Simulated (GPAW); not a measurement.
# Energy-loss spectra of TlCl at finite momentum

What would EELS show for TlCl at finite q? The cell comes from an older database entry, whose edges can differ from later determinations, mostly by under a per cent.

Main program and level: GPAW 26.7.0; DFT, revPBE, plane-wave PAW (GPAW data sets), scalar-relativistic, RPA, finite momentum transfer.

Report form: the programs' logs are mostly left out.

The database entry behind the starting cell differs from later determinations by our own check (0.1 to 0.3 % short, probably kX units), so it need not match the best structure at ambient conditions.

### 1. Starting point

Symmetry: Pm-3m, No. 221, cubic system. The conventional cell has a = 3.834 Å, b = 3.834 Å, c = 3.834 Å, α = 90.00°, β = 90.00°, γ = 90.00°. Tl has 8 Cl at 3.32 Å nearest. Nearest to Cl lie 8 Tl at 3.32 Å. Farther neighbours and most contacts between anions are not listed.

### 2. Ground state

First the ground state: is it a metal or has it a gap?

This step: DFT, revPBE, plane-wave PAW (GPAW data sets), scalar-relativistic, ground state (GPAW 26.7.0).

The input, gs.py:

```python
from ase import Atoms
from ase.dft.bandgap import bandgap
from gpaw import GPAW, PW, FermiDirac

atoms = Atoms(['Tl', 'Cl'],
              cell=[[3.834000000000, 0.000000000000, 0.000000000000],
                    [0.000000000000, 3.834000000000, 0.000000000000],
                    [0.000000000000, 0.000000000000, 3.834000000000]],
              scaled_positions=[[0.000000000000, 0.000000000000, 0.000000000000],
                                [0.500000000000, 0.500000000000, 0.500000000000]],
              pbc=[True, True, True])
atoms.calc = GPAW(mode=PW(400), xc='revPBE', kpts={'size': (6, 6, 6), 'gamma': True},
                  occupations=FermiDirac(0.05), maxiter=150, txt='gs.txt')
print('energy (eV)', atoms.get_potential_energy())
print('Fermi level (eV)', atoms.calc.get_fermi_level())
print('valence electrons', atoms.calc.get_number_of_electrons())
print('gap (eV)', bandgap(atoms.calc, output=None)[0])
print('direct gap (eV)', bandgap(atoms.calc, direct=True, output=None)[0])
atoms.calc.write('gs.gpw')
```

The run is started by

```bash
> OMP_NUM_THREADS=1 python gs.py
```

Elapsed: 6.3 s, on 1 thread of Intel Xeon Platinum 8488C (Sapphire Rapids), shared host; peak memory 0.13 GiB.

Numbers from this step:

* energy: -5.552 eV
* Fermi energy: 4.360 eV
* gap on the k-mesh: 2.143 eV
* direct gap on the mesh: 2.143 eV
* electrons: 20

There is a gap, 2.14 eV on this mesh (points off the mesh can give less).

### 3. Bands for the response

At the fixed density, many empty bands are solved on the mesh of the response, since the spectrum sums over them.

This step: DFT, revPBE, plane-wave PAW (GPAW data sets), scalar-relativistic, bands at fixed density (GPAW 26.7.0).

The input, nscf.py:

```python
from ase.dft.bandgap import bandgap
from gpaw import GPAW, FermiDirac

calc = GPAW('gs.gpw').fixed_density(kpts={'size': (9, 9, 9), 'gamma': True}, nbands=45, convergence={'bands': 39},
                                    occupations=FermiDirac(0.001), txt='nscf.txt')
print('gap (eV)', bandgap(calc, output=None)[0])
print('direct gap (eV)', bandgap(calc, direct=True, output=None)[0])
print('top band over the Fermi level (eV)', min(calc.get_eigenvalues(kpt=k)[38] for k in range(len(calc.get_ibz_k_points()))) - calc.get_fermi_level())
calc.write('full.gpw', mode='all')
```

The run is started by

```bash
> OMP_NUM_THREADS=1 python nscf.py
```

The job ended after 34 s (1 thread; peak memory 0.17 GiB).

Read-outs, printed or worked out from the files:

```
gap on the k-mesh      : 2.427 eV
direct gap on the mesh : 2.427 eV
```

### 4. Loss at finite momentum

The inverse dielectric function at finite momentum is what electrons and inelastic X-rays measure.

This step: DFT, revPBE, plane-wave PAW (GPAW data sets), scalar-relativistic, RPA, finite momentum transfer (GPAW 26.7.0).

The input, eels.py:

```python
import numpy as np
from gpaw.response.df import DielectricFunction

df = DielectricFunction('full.gpw', frequencies={'type': 'nonlinear', 'domega0': 0.03, 'omega2': 8},
                        ecut=50,
                        eta=0.05,
                        nbands=39,
                        txt='df.txt')
for i, q_c in enumerate([[0.1111111111, 0.1111111111, 0.0000000000], [0.3333333333, 0.3333333333, 0.0000000000], [0.4444444444, 0.4444444444, 0.0000000000], [0.7777777778, 0.7777777778, 0.0000000000], [1.0000000000, 1.0000000000, 0.0000000000]]):
    df.get_eels_spectrum(xc='RPA', q_c=np.array(q_c), filename=f'eels_{i}.csv')
```

The run is started by

```bash
> OMP_NUM_THREADS=1 python eels.py
```

Wall time 40 s (1 thread); peak memory 0.26 GiB.

This step gave:

- centre of weight of the strongest loss peak in the window: 17.88 eV

The loss function −Im 1/ε(q,E) has structure finer than the step of the table below, so its rows give means over 1 eV, whole bins alone (the curve runs from 0 to 29.9 eV). Peaks (eV: height): q = 0.26 Å⁻¹ 9.2: 1.09, 15.9: 0.870, 17.8: 1.84, 25.6: 0.881; q = 0.77 Å⁻¹ 17.7: 1.09, 20.6: 1.14, 21.5: 0.916, 25.9: 0.837; q = 1.03 Å⁻¹ 9.4: 0.443, 10.3: 0.433, 20.4: 1.05, 26.1: 0.85; q = 1.80 Å⁻¹ 12.3: 0.167, 23.4: 0.454, 26.8: 0.589, 28.7: 0.603.

The momentum lies along (0.71, 0.71, 0.00); shown as far as the bands summed reach, 30 eV. The loss function −Im 1/ε(q,E) by energy loss; means over each step:

| energy loss (eV) | q = 0.26 Å⁻¹ | q = 0.77 Å⁻¹ | q = 1.03 Å⁻¹ | q = 1.80 Å⁻¹ |
| --- | --- | --- | --- | --- |
| 1 | 5.8e-4 | 3.5e-4 | 2.7e-4 | 1.4e-4 |
| 2 | 0.00205 | 8.0e-4 | 6.6e-4 | 3.2e-4 |
| 3 | 0.0177 | 0.00288 | 0.00286 | 0.00155 |
| 4 | 0.0463 | 0.0161 | 0.0113 | 0.00867 |
| 5 | 0.0786 | 0.0602 | 0.0420 | 0.0297 |
| 6 | 0.162 | 0.117 | 0.0835 | 0.0440 |
| 7 | 0.275 | 0.134 | 0.110 | 0.0636 |
| 8 | 0.340 | 0.219 | 0.128 | 0.0908 |
| 9 | 0.716 | 0.386 | 0.310 | 0.117 |
| 10 | 0.551 | 0.556 | 0.324 | 0.0719 |
| 11 | 0.551 | 0.299 | 0.313 | 0.0846 |
| 12 | 0.681 | 0.299 | 0.208 | 0.129 |
| 13 | 0.518 | 0.331 | 0.221 | 0.104 |
| 14 | 0.581 | 0.398 | 0.335 | 0.154 |
| 15 | 0.689 | 0.547 | 0.367 | 0.170 |
| 16 | 0.742 | 0.603 | 0.431 | 0.160 |
| 17 | 0.783 | 0.638 | 0.501 | 0.207 |
| 18 | 1.39 | 0.985 | 0.683 | 0.235 |
| 19 | 0.854 | 0.823 | 0.737 | 0.243 |
| 20 | 0.798 | 1.03 | 0.959 | 0.273 |
| 21 | 0.739 | 0.914 | 0.869 | 0.345 |
| 22 | 0.720 | 0.741 | 0.731 | 0.328 |
| 23 | 0.520 | 0.627 | 0.633 | 0.402 |
| 24 | 0.491 | 0.543 | 0.603 | 0.402 |
| 25 | 0.687 | 0.610 | 0.650 | 0.429 |
| 26 | 0.776 | 0.728 | 0.770 | 0.497 |
| 27 | 0.646 | 0.610 | 0.615 | 0.530 |
| 28 | 0.526 | 0.568 | 0.569 | 0.528 |
| 29 | 0.437 | 0.495 | 0.516 | 0.563 |

### 5. What came out

```
centre of weight of the strongest loss peak in the window (loss at finite momentum, q = 0.26 per Å) : 17.9 eV
```

At q = 0.26 Å⁻¹ the loss function has distinct maxima near 9.2 eV, 15.9 eV, 17.8 eV and 25.6 eV. Heights and fine structure depend on the k-mesh and the broadening typed. Spin-orbit coupling is left out although heavy atoms are present. The window ends at 30 eV, and stronger loss can lie above it. Excitons are missing, and the revPBE gap sets the onset of loss too low as a rule.

[Machine, clock and banner lines and Python warnings are left out of the logs.]

[Logs are printed without paths, hosts, clocks, repeated set-up lines and the standing remarks that a program may print on its own settings, such as how far it seeks lower states.]

[Hosts, paths, dates, database ids (printed as entryN), source tags and the programs' standing remarks are cut or masked in the printed files.]
